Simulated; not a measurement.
## Moving the knobs of a GW run on Si3N4 (I-43d)

A base run on Si3N4 (I-43d), then changed inputs.

Main program and level: unnamed code; G0W0 on LDA, plane waves, PAW; PAW set soft_1.

### 1. The starting structure

The structure is cubic, space group I-43d (No. 220). Conventional cell: a = 6.475 Å, b = 6.475 Å, c = 6.475 Å, α = 90.00°, β = 90.00°, γ = 90.00°. Si has 4 N at 1.75 Å nearest. N has 3 Si at 1.75 Å nearest. Farther neighbours and most contacts between anions are not listed.

As a file:

```xyz
14
Lattice="-3.2374 3.2374 3.2374 3.2374 -3.2374 3.2374 3.2374 3.2374 -3.2374" Properties=species:S:1:pos:R:3 pbc="T T T"
Si    2.4280    3.2374   -1.6187
Si   -1.6187    2.4280    3.2374
Si    0.8093    3.2374    1.6187
Si    1.6187    0.8093    3.2373
Si    3.2374   -1.6187    2.4280
Si    3.2374    1.6187    0.8093
N     1.8220    1.8220    1.8220
N     0.2033   -0.2033    3.0340
N     1.4154    4.6527   -1.4154
N     3.0340    0.2033   -0.2033
N    -1.4154    1.4154    4.6527
N     0.2033    0.2033    0.2033
N     4.6527   -1.4154    1.4154
N    -0.2033    3.0340    0.2033
```

The cell and positions come from the Crystallography Open Database and are kept as given unless a step says otherwise. This is not the form that Si3N4 usually takes at ambient conditions.

### 2. The base run: 4×4×4 mesh, 308 empty bands, screening to 100 eV, PAW set soft_1 files

G0W0 replaces the xc potential by the self-energy, built once from these orbitals. Only a window of levels is corrected, while the sums run over the empty bands that the input names. This step takes PAW set soft_1 files.

File input.yaml:

```yaml
crystal:
  lattice:
    - [-3.23735, 3.23735, 3.23735]
    - [3.23735, -3.23735, 3.23735]
    - [3.23735, 3.23735, -3.23735]
  atoms:
    - { symbol: Si, position: [0.25, 0.125, 0.875] }
    - { symbol: Si, position: [0.875, 0.25, 0.125] }
    - { symbol: Si, position: [0.75, 0.375, 0.625] }
    - { symbol: Si, position: [0.625, 0.75, 0.375] }
    - { symbol: Si, position: [0.125, 0.875, 0.25] }
    - { symbol: Si, position: [0.375, 0.625, 0.75] }
    - { symbol: "N", position: [0.5628, 0.5628, 0.5628] }
    - { symbol: "N", position: [0.4372, 0.5, 0.0] }
    - { symbol: "N", position: [0.5, 0.0, 0.9372] }
    - { symbol: "N", position: [0.0, 0.4372, 0.5] }
    - { symbol: "N", position: [0.9372, 0.5, 0.0] }
    - { symbol: "N", position: [0.0628, 0.0628, 0.0628] }
    - { symbol: "N", position: [0.0, 0.9372, 0.5] }
    - { symbol: "N", position: [0.5, 0.0, 0.4372] }
kpoints:
  mp_grid: { grid: [4, 4, 4] }
hamiltonian:
  xc: lda
  pseudopotentials: { kind: paw, paw: { folder: soft_1 }, xc_functional: pbe }
scf:
  occupations: { method: fixed }
gw:
  n_empty_bands: 308
  ecut_chi: 100
  qp_bands: [v4, c4]
  qp_kpoints: band_edges
  screening: { model: contour_deformation }
```

Command:

```bash
$ dft run input.yaml --threads 3 --pin off --max-ram 92160MiB --backend cuda --events-out ev --progress --plain --runs-dir out --devices 1 --max-vram 13GiB
```

Numbers of over 12 decimals in the logs are rounded to 6 here.

Output:

```text
GPUs: using 1 of 1 available (devices: 1).
Engine: dft, x86_64-unknown-linux-gnu
Pseudopotentials: kind: paw
Pseudopotential: Si, paw, valence charge 4, recommended cutoff 420 eV (normal), soft_1/Si.paw
Pseudopotential: N, paw, valence charge 5, recommended cutoff 420 eV (normal), soft_1/N.paw
Functional definition: SPW92
  exchange = slater_x
  correlation = pw_c
device memory: the entry about to start is reckoned to put 2.5 GiB on a device that reports 60.7 GiB free (of which the cap on the GPU budget leaves the run 13.0 GiB)
GPU FFT provider: cuFFT
GPU libraries: cuBLAS 13.8.2, cuFFT 12.4.0, cuSOLVER 12.3.4
Crystal: 14 atoms, lattice volume = 135.715 Å³
Basis set: ecut = 420 eV, 2659 PW (Γ)
Bands: 46, of which v1, the nominal top of the filled ones, is band 32 counted from 1 (31 counted from 0)
Symmetry: 24 space group operations
Space group: I-43d (ITA 220), of the structure as read, at distance tolerance 5.1e-5 Å
k-points: 8 of 64 (time reversal used)
Non-local potential: Si, projectors of the file, l = 0: 2, l = 1: 2, l = 2: 1
Non-local potential: N, projectors of the file, l = 0: 2, l = 1: 2, l = 2: 1
PAW form: soft (Blöchl's): semilocal exchange-correlation on the pseudo side does not see the compensation charge
PAW frozen core: Si, regenerated for the run's functional, and the local potential with it (the file was generated under x = pbe(κ = 0.804, μ = 0.219515), c = pbe(β = 0.066725))
PAW frozen core: N, regenerated for the run's functional, and the local potential with it (the file was generated under x = pbe(κ = 0.804, μ = 0.219515), c = pbe(β = 0.066725))
PAW one-centre angular grid: Si, 110 points (default); XC on 64 Gauss nodes
PAW one-centre angular grid: N, 110 points (default); XC on 64 Gauss nodes
Initial density: superposition of atomic densities (chi_scale 0.1, normalization cell, long waves kept (reshape's long-wave potential 0.00 eV rms))
Initial wavefunctions: pseudopotential atomic-orbital guess
GPU buffer pool allocated for 64000 grid points (all kernels)
GPU transforms: local potential and band sums: pruned to the plane-wave sphere, on 40×40×40
Functional: x = slater, c = lda
SCF iter   1: F=—  HF=-6670.343458 eV  |F-HF|=—  |Δ(HF+E_count)|=         —  Δρ=1.54e-1  dr2=3.34e1  ethr=3.10e-3  ⟨swp⟩=5.0  Hψ=1439  notcnv=0  defer=83
preconditioner: auto → Resta (q_TF=auto, 2.407 Å⁻¹)  ε∞=3.8  [insulator: Δε(μ)=5.767 eV  Ē_g=15.145 eV  n_scr=42 (ndim 8)  ℏωp=25.5 eV  f_vac=0.000  ε∞_Penn≈3.8]
SCF iter   2: F=—  HF=-6660.100255 eV  |F-HF|=—  |Δ(HF+E_count)|=    1.02e1  Δρ=4.94e-2  dr2=1.85e0  ethr=3.10e-3  ⟨swp⟩=3.8  Hψ=973  notcnv=0  defer=78
SCF iter   3: F=—  HF=-6659.630449 eV  |F-HF|=—  |Δ(HF+E_count)|=   4.70e-1  Δρ=2.44e-2  dr2=4.45e-1  ethr=2.89e-3  ⟨swp⟩=1.0  Hψ=400  notcnv=0  defer=65
[...]
NSCF: frozen V_eff on 8 k-points
G₀W₀ screening: q 1/8
[... further progress lines ...]
SCF converged after 7 iterations
Free energy (F): -6659.512840 eV
Harris-Foulkes:  -6659.512840 eV  (|F-HF|=1.28e-8)
Internal energy: -6659.512840 eV  (E = F + TS)
E sigma→0 (E₀):  -6659.512840 eV
Fermi energy:    9.037608 eV
--- Per-component energies (eV) ---
  E_band       = 122.986285
  E_kinetic    = 1324.845309
  E_local      = -1637.658866  (includes V_loc(G=0)·N_el)
  E_nonlocal   = 420.867015
  E_hartree    = 552.531160
  E_xc         = -817.930023
  E_vxc        = -903.176253  (∫ρ·V_xc dr)
  E_paw        = -3865.018311  (= ΣΔE_a)
  E_vpaw       = -186.960504  (= ΣTr[D̂ρ^β])
  E_aug_tail   = 0.007111  (compensation charges beyond the density's cutoff)
  E_ewald      = -2638.302572
  E_core_change = 1.146337  (= ΣΔE_core)
  E_smearing   = -0.000000  (= −TS)
  E_closure    = 0.000000  (closes the sum)
  Σ components = -6659.512840   (vs F -6659.512840, Δ=0.00e0)
--- Band table (eV; the first three rows and the last of 8) ---
  k-point 0: bands = [... 28 lower, 8.8887, 8.8887, 8.8887, 8.9885, 13.5061, 13.5061, 13.6100, 13.6100, ... 10 higher]
  k-point 1: bands = [... 28 lower, 8.1435, 8.4841, 8.9583, 8.9687, 13.1067, 13.2443, 14.0511, 14.4434, ... 10 higher]
  k-point 2: bands = [... 28 lower, 7.7539, 7.7539, 9.0376, 9.0376, 13.8528, 13.8528, 14.8896, 14.8896, ... 10 higher]
  k-point 7: bands = [... 28 lower, 7.1207, 7.1207, 7.8312, 7.8312, 14.2871, 14.2871, 14.2871, 14.2871, ... 10 higher]
--- G₀W₀: contour deformation, 6 samples at zero and on the imaginary axis and 2 off it, 64 q-points, 308 empty bands' worth ---
  eigenvalues of the whole cell's RPA ε∞ on this k-mesh (on a slab, of 1 + 4πα/V) = 4.5618, 4.5618, 4.5618; static W/v taken at q = 0 is 0.219214
  bands read: the sum over 340 bands ends inside a degenerate multiplet in 3 slots, whose members it reads at an even weight; the widest, k=7: bands 339 to 344 (counted from 1) at 2/6 each
  gw.qp_kpoints: band_edges: 8 of 8 stored k-points solved, in 1 pass; an edge of the gap read off the rows below is read off those points alone
    ik  band        ε_KS         Σx   Σc(E_QP)       V_xc       Z   E_QP_lin       E_QP  E_QP is
     0    29      8.8887   -21.6246     3.3715   -17.7919  0.7886     8.4257     8.4275  root
     0    30      8.8887   -21.6246     3.3715   -17.7919  0.7886     8.4257     8.4275  root
     0    31      8.8887   -21.6246     3.3715   -17.7919  0.7886     8.4257     8.4275  root
     0    32      8.9885   -21.7030     3.4558   -17.7672  0.7883     8.5066     8.5085  root
     0    33     13.5061    -6.9121    -4.3899   -12.3929  0.8306    14.6052    14.5969  root
     0    34     13.5061    -6.9121    -4.3899   -12.3929  0.8306    14.6052    14.5969  root
     0    35     13.6100    -8.8643    -4.3708   -14.4098  0.8229    14.7941    14.7846  root
     0    36     13.6100    -8.8643    -4.3708   -14.4098  0.8229    14.7941    14.7846  root
[...]
7    33     14.2871    -6.8843    -4.5998   -12.5918  0.8265    15.4040    15.3947  root
     7    34     14.2871    -6.8843    -4.5998   -12.5918  0.8265    15.4040    15.3947  root
     7    35     14.2871    -6.8843    -4.5998   -12.5918  0.8265    15.4040    15.3947  root
     7    36     14.2871    -6.8843    -4.5998   -12.5918  0.8265    15.4040    15.3947  root
```

Run time: 14 s. Hardware: 1 × NVIDIA H100 80GB HBM3 (shared by 6 runs) with 3 threads of AMD EPYC 7R13 (Zen 3), shared host; peak memory 1.4 GiB.

Reading the cycles: dr2 is the Hartree energy of the density residual (eV), the measure of convergence; HF is the Harris–Foulkes estimate of the energy, which meets the free energy F at convergence.

Numbers from this step:

```yaml
bands_summed: 340
rpa_eps_infinity_on_this_mesh_eigenvalues: 4.562, 4.562, 4.562
plane_waves_in_the_screening_matrix: 321
q_points_in_the_mesh: 64
g0w0_gap_on_the_mesh: 5.423 eV
k_of_the_valence_top: 0, 0, -0.5
k_of_the_conduction_bottom: 0.25, 0.25, -0.25
starting_gap_on_the_mesh: 3.944 eV
z_at_the_valence_top: 0.7886
z_at_the_conduction_bottom: 0.8338
least_direct_g0w0_gap_on_the_computed_points: 5.681 eV
```

The gap on the mesh goes from 3.94 eV to 5.42 eV, a correction of +1.48 eV. Between the two edge states, bare exchange in place of the xc potential would open the gap by 9.22 eV, and correlation takes back 7.74 eV.

### 3. Variant: potentials

Other atomic data (norm-conserving) test the pseudisation: the cutoff goes from 420 to 1142.88 eV, with the same valence electrons.

This step: G0W0 on LDA, plane waves, norm-conserving pseudopotentials.

Edit input.yaml of step 2 so:

```diff
@@ -24,3 +24,3 @@
   xc: lda
-  pseudopotentials: { kind: paw, paw: { folder: soft_1 }, xc_functional: pbe }
+  pseudopotentials: { kind: nc }
 scf:
```

Output:

```text
GPUs: using 1 of 1 available (devices: 1).
[...]
GPU FFT provider: cuFFT
GPU libraries: cuBLAS 13.8.2, cuFFT 12.4.0, cuSOLVER 12.3.4
Crystal: 14 atoms, lattice volume = 135.715 Å³
Basis set: ecut = 1142.878222 eV, 11993 PW (Γ)
Bands: 46, of which v1, the nominal top of the filled ones, is band 32 counted from 1 (31 counted from 0)
[... 1 set-up line as in the run before ...]
[...]
k-points: 8 of 64 (time reversal used)
[...]
GPU buffer pool allocated for 262144 grid points (all kernels)
[...]
SCF iter   1: F=—  HF=-2980.806575 eV  |F-HF|=—  |Δ(HF+E_count)|=         —  Δρ=1.64e-1  dr2=3.70e1  ethr=3.10e-3  ⟨swp⟩=5.0  Hψ=1421  notcnv=0  defer=83
[...]
SCF iter   8: F=-2969.081740 eV  HF=-2969.081740 eV  |F-HF|=1.08e-9  |Δ(HF+E_count)|=   5.51e-8  Δρ=1.54e-6  dr2=1.92e-9  ethr=1.56e-10  ⟨swp⟩=14.1  Hψ=1924  notcnv=0
SCF 1 converged in 8 iterations: F = -2969.081740 eV  dr2 = 1.92e-9
[...]
0    29      8.8905   -21.6605     3.3902   -17.8144  0.7891     8.4329     8.4346  root
     0    30      8.8905   -21.6605     3.3902   -17.8144  0.7891     8.4329     8.4346  root
     0    31      8.8905   -21.6605     3.3902   -17.8144  0.7891     8.4329     8.4346  root
     0    32      8.9929   -21.7411     3.4746   -17.7913  0.7888     8.5157     8.5176  root
     0    33     13.5298    -6.9019    -4.3915   -12.3973  0.8311    14.6421    14.6337  root
     0    34     13.5298    -6.9019    -4.3915   -12.3973  0.8311    14.6421    14.6337  root
     0    35     13.6378    -8.8793    -4.3670   -14.4350  0.8233    14.8363    14.8266  root
     0    36     13.6378    -8.8793    -4.3670   -14.4350  0.8233    14.8363    14.8266  root
[...]
7    33     14.3190    -6.8858    -4.6000   -12.6024  0.8269    15.4451    15.4357  root
     7    34     14.3190    -6.8858    -4.6000   -12.6024  0.8269    15.4451    15.4357  root
     7    35     14.3190    -6.8858    -4.6000   -12.6024  0.8269    15.4451    15.4357  root
     7    36     14.3190    -6.8858    -4.6000   -12.6024  0.8269    15.4451    15.4357  root
[key lines of the parts left out:]
SCF converged after 8 iterations
Free energy (F): -2969.081740 eV
Fermi energy:    9.039902 eV
```

Elapsed: 34 s, on 1 × NVIDIA H100 80GB HBM3 (shared by 6 runs) with 3 threads; peak memory 2 GiB; 43 s of CPU time.

The G0W0 gap on the mesh is 5.457 eV.

Against the base:

| setting | base | variant |
| --- | --- | --- |
| files | PAW set soft_1 | norm-conserving |

| quantity | variant | base |
| --- | --- | --- |
| starting gap on the mesh | 3.972 | 3.944 |
| G0W0 gap on the mesh | 5.457 | 5.423 |
| least direct G0W0 gap on the computed points | 5.713 | 5.681 |
| Z at the valence top | 0.789 | 0.789 |
| Z at the conduction bottom | 0.834 | 0.834 |

### 4. Variant: potentials

This step: G0W0 on LDA, plane waves, PAW.

Edit input.yaml of step 3 so:

```diff
@@ -24,3 +24,3 @@
   xc: lda
-  pseudopotentials: { kind: nc }
+  pseudopotentials: { kind: paw, source: dft }
 scf:
```

Output:

```text
GPUs: using 1 of 1 available (devices: 1).
[...]
GPU FFT provider: cuFFT
GPU libraries: cuBLAS 13.8.2, cuFFT 12.4.0, cuSOLVER 12.3.4
Crystal: 14 atoms, lattice volume = 135.715 Å³
Basis set: ecut = 870 eV, 7935 PW (Γ)
Bands: 46, of which v1, the nominal top of the filled ones, is band 32 counted from 1 (31 counted from 0)
[... 1 set-up line as in the run before ...]
[...]
k-points: 8 of 64 (time reversal used)
[...]
GPU buffer pool allocated for 157464 grid points (all kernels)
[...]
SCF iter   1: F=—  HF=-6669.691682 eV  |F-HF|=—  |Δ(HF+E_count)|=         —  Δρ=1.63e-1  dr2=3.52e1  ethr=3.10e-3  ⟨swp⟩=6.1  Hψ=1684  notcnv=0  defer=83
[...]
SCF iter   8: F=-6659.128265 eV  HF=-6659.128265 eV  |F-HF|=2.27e-9  |Δ(HF+E_count)|=   1.07e-8  Δρ=2.26e-6  dr2=3.81e-9  ethr=1.56e-10  ⟨swp⟩=16.1  Hψ=1976  notcnv=0
SCF 1 converged in 8 iterations: F = -6659.128265 eV  dr2 = 3.81e-9
[...]
0    29      8.8972   -21.5889     3.3666   -17.7644  0.7885     8.4375     8.4392  root
     0    30      8.8972   -21.5889     3.3666   -17.7644  0.7885     8.4375     8.4392  root
     0    31      8.8972   -21.5889     3.3666   -17.7644  0.7885     8.4375     8.4392  root
     0    32      8.9981   -21.6712     3.4522   -17.7424  0.7883     8.5197     8.5216  root
     0    33     13.5130    -6.7901    -4.4062   -12.3124  0.8303    14.6378    14.6291  root
     0    34     13.5130    -6.7901    -4.4062   -12.3124  0.8303    14.6378    14.6291  root
     0    35     13.6184    -8.7813    -4.3821   -14.3470  0.8227    14.8116    14.8019  root
     0    36     13.6184    -8.7813    -4.3821   -14.3470  0.8227    14.8116    14.8019  root
[...]
7    33     14.2970    -6.7939    -4.6158   -12.5239  0.8262    15.4207    15.4112  root
     7    34     14.2970    -6.7939    -4.6158   -12.5239  0.8262    15.4207    15.4112  root
     7    35     14.2970    -6.7939    -4.6158   -12.5239  0.8262    15.4207    15.4112  root
     7    36     14.2970    -6.7939    -4.6158   -12.5239  0.8262    15.4207    15.4112  root
[key lines of the parts left out:]
SCF converged after 8 iterations
Free energy (F): -6659.128265 eV
Fermi energy:    9.046729 eV
```

Run time: 23 s. Hardware: 1 × NVIDIA H100 80GB HBM3 (shared by 6 runs) with 3 threads; peak memory 1.8 GiB.

The G0W0 gap on the mesh is 5.428 eV.

Against the base:

| setting | base | variant |
| --- | --- | --- |
| files | PAW set soft_1 | hard PAW |

| quantity | variant | base |
| --- | --- | --- |
| starting gap on the mesh | 3.942 | 3.944 |
| G0W0 gap on the mesh | 5.428 | 5.423 |
| least direct G0W0 gap on the computed points | 5.693 | 5.681 |
| Z at the valence top | 0.789 | 0.789 |
| Z at the conduction bottom | 0.834 | 0.834 |

### 5. Variant: frequency model

A plasmon pole stands in for the full frequency dependence of the screening; this run shows what that costs in accuracy.

This step: G0W0 on LDA, plane waves, PAW; PAW set soft_1.

Edit input.yaml of step 4 so:

```diff
@@ -24,3 +24,3 @@
   xc: lda
-  pseudopotentials: { kind: paw, source: dft }
+  pseudopotentials: { kind: paw, paw: { folder: soft_1 }, xc_functional: pbe }
 scf:
@@ -32,2 +32,2 @@
   qp_kpoints: band_edges
-  screening: { model: contour_deformation }
+  screening: { model: godby_needs }
```

Output:

```text
GPUs: using 1 of 1 available (devices: 1).
[...]
GPU FFT provider: cuFFT
GPU libraries: cuBLAS 13.8.2, cuFFT 12.4.0, cuSOLVER 12.3.4
Crystal: 14 atoms, lattice volume = 135.715 Å³
Basis set: ecut = 420 eV, 2659 PW (Γ)
Bands: 46, of which v1, the nominal top of the filled ones, is band 32 counted from 1 (31 counted from 0)
[... 1 set-up line as in the run before ...]
[...]
k-points: 8 of 64 (time reversal used)
[...]
GPU buffer pool allocated for 64000 grid points (all kernels)
[...]
SCF iter   1: F=—  HF=-6670.343458 eV  |F-HF|=—  |Δ(HF+E_count)|=         —  Δρ=1.54e-1  dr2=3.34e1  ethr=3.10e-3  ⟨swp⟩=5.0  Hψ=1439  notcnv=0  defer=83
[...]
SCF iter   7: F=-6659.512840 eV  HF=-6659.512840 eV  |F-HF|=1.28e-8  |Δ(HF+E_count)|=   4.65e-7  Δρ=7.52e-6  dr2=4.75e-8  ethr=1.56e-10  ⟨swp⟩=13.6  Hψ=2219  notcnv=0
SCF 1 converged in 7 iterations: F = -6659.512840 eV  dr2 = 4.75e-8
[...]
0    29      8.8887   -21.6246     3.4087   -17.7919  0.7976     8.4638     8.4647  root
     0    30      8.8887   -21.6246     3.4087   -17.7919  0.7976     8.4638     8.4647  root
     0    31      8.8887   -21.6246     3.4087   -17.7919  0.7976     8.4638     8.4647  root
     0    32      8.9885   -21.7030     3.4944   -17.7672  0.7973     8.5461     8.5471  root
     0    33     13.5061    -6.9121    -4.3721   -12.3929  0.8371    14.6203    14.6148  root
     0    34     13.5061    -6.9121    -4.3721   -12.3929  0.8371    14.6203    14.6148  root
     0    35     13.6100    -8.8643    -4.3513   -14.4098  0.8292    14.8107    14.8042  root
     0    36     13.6100    -8.8643    -4.3513   -14.4098  0.8292    14.8107    14.8042  root
[...]
7    33     14.2871    -6.8843    -4.5782   -12.5918  0.8342    15.4225    15.4164  root
     7    34     14.2871    -6.8843    -4.5782   -12.5918  0.8342    15.4225    15.4164  root
     7    35     14.2871    -6.8843    -4.5782   -12.5918  0.8342    15.4225    15.4164  root
     7    36     14.2871    -6.8843    -4.5782   -12.5918  0.8342    15.4225    15.4164  root
[key lines of the parts left out:]
SCF converged after 7 iterations
Free energy (F): -6659.512840 eV
Fermi energy:    9.037608 eV
```

Wall time 40 s (1 × NVIDIA H100 80GB HBM3 (shared by 6 runs) with 3 threads); peak memory 1.9 GiB.

The G0W0 gap on the mesh is 5.396 eV.

Against the base:

| setting | base | variant |
| --- | --- | --- |
| frequency model | contour deformation | plasmon pole |

| quantity | variant | base |
| --- | --- | --- |
| starting gap on the mesh | 3.944 | 3.944 |
| G0W0 gap on the mesh | 5.396 | 5.423 |
| least direct G0W0 gap on the computed points | 5.657 | 5.681 |
| Z at the valence top | 0.797 | 0.789 |
| Z at the conduction bottom | 0.839 | 0.834 |

### 6. Results

```json
{"base": "5.42 eV, 14 s", "potentials": "5.43 eV, 23 s", "frequency model": "5.40 eV, 40 s"}
```

What this shows: Potentials: the gap moves by +0.03 eV and the time by a factor of 2.5 (the plane-wave cutoff goes from 420 to 1142.88 eV). Potentials: the gap moves by +0.005 eV (the plane-wave cutoff goes from 420 to 870 eV). Frequency model: the gap moves by −0.03 eV and the time by a factor of 2.9. All runs here use a coarse mesh and modest cutoffs; they test settings and are not final values.

[Paths, hosts, dates, memory and timing lines, banners, echoed tables and standing remarks are left out of the program output.]

[Logs are printed without paths, hosts, clocks, repeated set-up lines and the standing remarks that a program may print on its own settings, such as how far it seeks lower states.]

[Runs of the session that timed out or met a known fault of the program may be left out.]

[Cells called generated may have been cut or substituted from an entry of the Crystallography Open Database or the Materials Project.]

[Hosts, paths, dates, database ids (printed as entryN), source tags and the programs' standing remarks are cut or masked in the printed files.]
